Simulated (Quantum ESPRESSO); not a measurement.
# TePb (Fm-3m): phonons against volume, part 4 of 8

Aim: how the vibrations of TePb shift with volume, and the expansion that follows.

Quantum ESPRESSO 7.5; DFT LDA, scalar-relativistic, plane waves, GBRV ultrasoft pseudopotentials.

So far. Step 3 (Relaxation): After the last step pw.x solved the final cell once more on a basis chosen for it, which moves the energy without moving the atoms. Step 4 (Ground state at this cell): On a basis chosen for the relaxed cell the pressure is 0.011 GPa, small enough for phonons.

**5. Born charges and dielectric tensor**

In a polar crystal the Born charges and ε∞ give the long-range dipole term that a finite supercell misses.

The input, ph.in:

```
phonons
&inputph
   prefix = 'x'
   outdir = './tmp'
   fildyn = 'x.dyn'
   tr2_ph = 1.0d-18
   epsil = .true.
/
0.000000000 0.000000000 0.000000000
```

The input, scf.in:

```
&control
   calculation = 'scf'
   prefix = 'x'
   outdir = './tmp'
   pseudo_dir = './pseudo'
   tprnfor = .true.
   tstress = .true.
/
&system
   ibrav = 0
   nat = 2
   ntyp = 2
   ecutwfc = 40.0
   ecutrho = 240.0
   occupations = 'fixed'
   nbnd = 12
/
&electrons
   conv_thr = 1.0d-12
   mixing_beta = 0.7
   electron_maxstep = 100
/
ATOMIC_SPECIES
 Te    127.6000  Te.upf
 Pb    207.2000  Pb.upf
CELL_PARAMETERS angstrom
     0.000000000    3.186782252    3.186782252
     3.186782252    0.000000000    3.186782252
     3.186782252    3.186782252    0.000000000
ATOMIC_POSITIONS crystal
 Te     0.500000000   0.500000000   0.500000000
 Pb     0.000000000   0.000000000   0.000000000
K_POINTS automatic
 8 8 8 0 0 0
```

On the command line:

```
$ OMP_NUM_THREADS=1 mpirun -n 8 ph.x -nk 8 -in ph.in > ph.out
```

Log:

```text
[banner, memory and clock lines left out]
Program PHONON v.7.5

     ./tmp/x.save/

     IMPORTANT: XC functional enforced from input :
     Exchange-correlation= PZ
                           (   1   1   0   0   0   0   0)
     Any further DFT definition will be discarded
     Please, verify this is what you really want

     G-vector sticks info

     Check: negative core charge=   -0.000002

     negative rho (up, down):  1.605E-02 0.000E+00
     Reading collected, re-writing distributed wavefunctions in ./tmp/

     Number and degeneracy of irreps per q-point
       N         xq(1)         xq(2)         xq(3)   N irreps
       1   0.000000000   0.000000000   0.000000000       2
        3   3

     Calculation of q =    0.0000000   0.0000000   0.0000000

     phonons

     bravais-lattice index     =            0
     lattice parameter (alat)  =       8.5166  a.u.
     unit-cell volume          =     436.8011 (a.u.)^3
     number of atoms/cell      =            2
     number of atomic types    =            2
     kinetic-energy cut-off    =      40.0000  Ry
     charge density cut-off    =     240.0000  Ry
     convergence threshold     =      1.0E-18
     beta                      =       0.7000
     number of iterations used =            4
     Exchange-correlation= PZ
                           (   1   1   0   0   0   0   0)

     celldm(1)=    8.51660  celldm(2)=    0.00000  celldm(3)=    0.00000
     celldm(4)=    0.00000  celldm(5)=    0.00000  celldm(6)=    0.00000

     crystal axes: (cart. coord. in units of alat)
               a(1) = (  0.0000  0.7071  0.7071 )
               a(2) = (  0.7071  0.0000  0.7071 )
               a(3) = (  0.7071  0.7071  0.0000 )

     reciprocal axes: (cart. coord. in units 2 pi/alat)
               b(1) = ( -0.7071  0.7071  0.7071 )
               b(2) = (  0.7071 -0.7071  0.7071 )
               b(3) = (  0.7071  0.7071 -0.7071 )

     Atoms inside the unit cell:

     Cartesian axes

     site n.  atom      mass           positions (alat units)
        1  Te    127.6000   tau(    1) = (    0.70711    0.70711    0.70711  )
        2  Pb    207.2000   tau(    2) = (    0.00000    0.00000    0.00000  )

     Computing dynamical matrix for
                    q = (   0.0000000   0.0000000   0.0000000 )

     49 Sym.Ops. (with q -> -q+G )

     G cutoff =  440.9446  (  27317 G-vectors)     FFT grid: ( 45, 45, 45)
     G cutoff =  293.9631  (  15009 G-vectors)  smooth grid: ( 36, 36, 36)
     number of k points=    29
                       cart. coord. in units 2pi/alat
        k(    1) = (   0.0000000   0.0000000   0.0000000), wk =   0.0039062
        k(    2) = (   0.0883883   0.0883883  -0.0883883), wk =   0.0312500
        k(    3) = (   0.1767767   0.1767767  -0.1767767), wk =   0.0312500
        k(    4) = (   0.2651650   0.2651650  -0.2651650), wk =   0.0312500
        k(    5) = (  -0.3535534  -0.3535534   0.3535534), wk =   0.0156250
        k(    6) = (   0.1767767   0.0000000   0.0000000), wk =   0.0234375
        k(    7) = (   0.2651650   0.0883883  -0.0883883), wk =   0.0937500
        k(    8) = (   0.3535534   0.1767767  -0.1767767), wk =   0.0937500
        k(    9) = (  -0.2651650  -0.4419417   0.4419417), wk =   0.0937500
        k(   10) = (  -0.1767767  -0.3535534   0.3535534), wk =   0.0937500
        k(   11) = (  -0.0883883  -0.2651650   0.2651650), wk =   0.0937500
        k(   12) = (   0.0000000  -0.1767767   0.1767767), wk =   0.0468750
        k(   13) = (   0.3535534   0.0000000   0.0000000), wk =   0.0234375
        k(   14) = (   0.4419417   0.0883883  -0.0883883), wk =   0.0937500
        k(   15) = (  -0.1767767  -0.5303301   0.5303301), wk =   0.0937500
        k(   16) = (  -0.0883883  -0.4419417   0.4419417), wk =   0.0937500
[...]
k(   22) = (   0.3535534   0.1767767   0.0000000), wk =   0.0937500
        k(   23) = (  -0.2651650  -0.4419417   0.6187184), wk =   0.1875000
        k(   24) = (  -0.1767767  -0.3535534   0.5303301), wk =   0.0937500
        k(   25) = (  -0.1767767  -0.5303301   0.7071068), wk =   0.0937500
        k(   26) = (  -0.0883883  -0.4419417   0.6187184), wk =   0.1875000
        k(   27) = (   0.0000000  -0.3535534   0.5303301), wk =   0.0937500
        k(   28) = (  -0.7071068   0.1767767  -0.0000000), wk =   0.0468750
        k(   29) = (  -0.7071068   0.3535534   0.0000000), wk =   0.0234375

     PseudoPot. # 1 for Te read from file:
     ./pseudo/Te.upf
     Pseudo is Ultrasoft + core correction, Zval =  6.0
     Using radial grid of  891 points,  5 beta functions with:
                l(1) =   0
                l(2) =   0
                l(3) =   1
                l(4) =   1
                l(5) =   2
     Q(r) pseudized with  6 coefficients,  rinner =    1.800   1.800   1.800
                                                       1.800   1.800

     PseudoPot. # 2 for Pb read from file:
     ./pseudo/Pb.upf
     Pseudo is Ultrasoft + core correction, Zval = 14.0
     Using radial grid of  899 points,  6 beta functions with:
                l(1) =   0
                l(2) =   0
                l(3) =   1
                l(4) =   1
                l(5) =   2
                l(6) =   2
     Q(r) pseudized with  6 coefficients,  rinner =    1.000   1.000   1.000
                                                       1.000   1.000

     Mode symmetry, O_h (m-3m)  point group:

     Electric field:
     Dielectric constant
     Born effective charges as d Force / d E

     Atomic displacements:
     There are    2 irreducible representations

     Representation     1      3 modes -  To be done

     Representation     2      3 modes -  To be done

     Alpha used in Ewald sum =   2.3000

     negative rho (up, down):  1.605E-02 0.000E+00

     Electric Fields Calculation

      thresh= 1.000E-02 alpha_mix =  0.700 |ddv_scf|^2 =  3.456E-07

      thresh= 5.879E-05 alpha_mix =  0.700 |ddv_scf|^2 =  4.417E-08

      thresh= 2.102E-05 alpha_mix =  0.700 |ddv_scf|^2 =  2.650E-09

      thresh= 5.148E-06 alpha_mix =  0.700 |ddv_scf|^2 =  7.782E-11

      thresh= 8.821E-07 alpha_mix =  0.700 |ddv_scf|^2 =  5.945E-13

      thresh= 7.710E-08 alpha_mix =  0.700 |ddv_scf|^2 =  1.446E-15

      thresh= 3.803E-09 alpha_mix =  0.700 |ddv_scf|^2 =  5.042E-17

      thresh= 7.101E-10 alpha_mix =  0.700 |ddv_scf|^2 =  2.675E-19

     End of electric fields calculation

          Dielectric constant in cartesian axis

          (      36.638772038       0.000000000       0.000000000 )
          (       0.000000000      36.638772038       0.000000000 )
          (       0.000000000       0.000000000      36.638772038 )

          Effective charges (d Force / dE) in cartesian axis without acoustic sum rule applied (asr)

           atom    1  Te    Mean Z*:       -5.99864
      Ex  (       -5.99864       -0.00000       -0.00000 )
      Ey  (        0.00000       -5.99864        0.00000 )
      Ez  (       -0.00000        0.00000       -5.99864 )
           atom    2  Pb    Mean Z*:        5.92946
      Ex  (        5.92946       -0.00000       -0.00000 )
      Ey  (       -0.00000        5.92946       -0.00000 )
      Ez  (       -0.00000       -0.00000        5.92946 )

          Effective charges Sum: Mean:       -0.06918
             -0.06918       -0.00000       -0.00000
             -0.00000       -0.06918       -0.00000
             -0.00000       -0.00000       -0.06918

          Effective charges (d Force / dE) in cartesian axis with asr applied:
           atom    1  Te    Mean Z*:       -5.96405
      E*x (       -5.96405        0.00000       -0.00000 )
      E*y (        0.00000       -5.96405        0.00000 )
      E*z (       -0.00000        0.00000       -5.96405 )
           atom    2  Pb    Mean Z*:        5.96405
      E*x (        5.96405       -0.00000        0.00000 )
      E*y (       -0.00000        5.96405       -0.00000 )
      E*z (        0.00000       -0.00000        5.96405 )

     Representation #   1 modes #   1   2   3

     Self-consistent Calculation

      thresh= 1.000E-02 alpha_mix =  0.700 |ddv_scf|^2 =  1.570E-06

      thresh= 1.253E-04 alpha_mix =  0.700 |ddv_scf|^2 =  5.966E-07

      thresh= 7.724E-05 alpha_mix =  0.700 |ddv_scf|^2 =  3.737E-10

      thresh= 1.933E-06 alpha_mix =  0.700 |ddv_scf|^2 =  1.939E-11

      thresh= 4.403E-07 alpha_mix =  0.700 |ddv_scf|^2 =  7.648E-13

      thresh= 8.745E-08 alpha_mix =  0.700 |ddv_scf|^2 =  1.332E-15

      thresh= 3.650E-09 alpha_mix =  0.700 |ddv_scf|^2 =  6.475E-17

      thresh= 8.047E-10 alpha_mix =  0.700 |ddv_scf|^2 =  3.090E-19

     End of self-consistent calculation

     Convergence has been achieved

     Representation #   2 modes #   4   5   6

     Self-consistent Calculation

      thresh= 1.000E-02 alpha_mix =  0.700 |ddv_scf|^2 =  2.886E-08

      thresh= 1.699E-05 alpha_mix =  0.700 |ddv_scf|^2 =  4.709E-09

      thresh= 6.862E-06 alpha_mix =  0.700 |ddv_scf|^2 =  2.560E-10

      thresh= 1.600E-06 alpha_mix =  0.700 |ddv_scf|^2 =  8.563E-12

      thresh= 2.926E-07 alpha_mix =  0.700 |ddv_scf|^2 =  3.807E-14

      thresh= 1.951E-08 alpha_mix =  0.700 |ddv_scf|^2 =  6.423E-16

      thresh= 2.534E-09 alpha_mix =  0.700 |ddv_scf|^2 =  8.854E-18

      thresh= 2.976E-10 alpha_mix =  0.700 |ddv_scf|^2 =  7.883E-20

     End of self-consistent calculation

     Convergence has been achieved

     Number of q in the star =    1
     List of q in the star:
          1   0.000000000   0.000000000   0.000000000

          Dielectric constant in cartesian axis

          (      36.638772038       0.000000000       0.000000000 )
          (       0.000000000      36.638772038       0.000000000 )
          (       0.000000000       0.000000000      36.638772038 )

          Effective charges (d Force / dE) in cartesian axis without acoustic sum rule applied (asr)

           atom    1  Te    Mean Z*:       -5.99864
      Ex  (       -5.99864       -0.00000       -0.00000 )
      Ey  (        0.00000       -5.99864        0.00000 )
      Ez  (       -0.00000        0.00000       -5.99864 )
           atom    2  Pb    Mean Z*:        5.92946
      Ex  (        5.92946       -0.00000       -0.00000 )
      Ey  (       -0.00000        5.92946       -0.00000 )
      Ez  (       -0.00000       -0.00000        5.92946 )

          Effective charges Sum: Mean:       -0.06918
             -0.06918       -0.00000       -0.00000
             -0.00000       -0.06918       -0.00000
             -0.00000       -0.00000       -0.06918

          Effective charges (d Force / dE) in cartesian axis with asr applied:
           atom    1  Te    Mean Z*:       -5.96405
      E*x (       -5.96405        0.00000       -0.00000 )
      E*y (        0.00000       -5.96405        0.00000 )
      E*z (       -0.00000        0.00000       -5.96405 )
           atom    2  Pb    Mean Z*:        5.96405
      E*x (        5.96405       -0.00000        0.00000 )
      E*y (       -0.00000        5.96405       -0.00000 )
      E*z (        0.00000       -0.00000        5.96405 )

     Diagonalizing the dynamical matrix

     q = (    0.000000000   0.000000000   0.000000000 )

 **************************************************************************
     freq (    1) =      -0.140970 [THz] =      -4.702241 [cm-1]
     freq (    2) =      -0.140970 [THz] =      -4.702241 [cm-1]
     freq (    3) =      -0.140970 [THz] =      -4.702241 [cm-1]
     freq (    4) =       1.276654 [THz] =      42.584596 [cm-1]
     freq (    5) =       1.276654 [THz] =      42.584596 [cm-1]
     freq (    6) =       1.276654 [THz] =      42.584596 [cm-1]
 **************************************************************************

     Mode symmetry, O_h (m-3m)  point group:

     freq (   1-   3) =         -4.7  [cm-1]   --> T_1u G_15  G_4- I
     freq (   4-   6) =         42.6  [cm-1]   --> T_1u G_15  G_4- I
```

Wall time 3.3 min (8 MPI ranks of AMD EPYC (Zen 3), shared host).

This step gave:

- Γ frequencies: -4.7, -4.7, -4.7, 42.58, 42.58, 42.58 cm⁻¹ (negative: imaginary)
- Γ symmetry: T_1u G_15 G_4- I, T_1u G_15 G_4- I, T_1u G_15 G_4- I, T_1u G_15 G_4- I, T_1u G_15 G_4- I, T_1u G_15 G_4- I

ε∞:

```
36.64  0.00  0.00
 0.00 36.64  0.00
 0.00  0.00 36.64
```

Born charge (rows field, columns displacement), before the sum rule (e), principal values of the symmetric part by kind of site:

```tsv
atom	atoms with these values	low	middle	high	mean
Te1	1	-6.00	-6.00	-6.00	-6.00
Pb2	1	5.93	5.93	5.93	5.93
```

In full for Te1:

```
-6.00  0.00  0.00
 0.00 -6.00  0.00
 0.00  0.00 -6.00
```

The Born charges sum to zero within 0.069 e; the rest is removed before use. Acoustic frequencies in this log differ from zero by the error of the sum rule, which ph.x does not impose.

(Part 4 of 8 ends here.)

[Logs are printed without paths, hosts, clocks, repeated set-up lines and the standing remarks that a program may print on its own settings, such as how far it seeks lower states.]

[Hosts, paths, dates, database ids (printed as entryN), source tags and the programs' standing remarks are cut or masked in the printed files.]

[A step with changed settings may run another functional than the one named; its input shows which.]

[Pressures of single members of a volume series are the stress at the run's cutoff; with an incomplete basis they can lie off −dE/dV of the same runs, and they are not shown converged.]
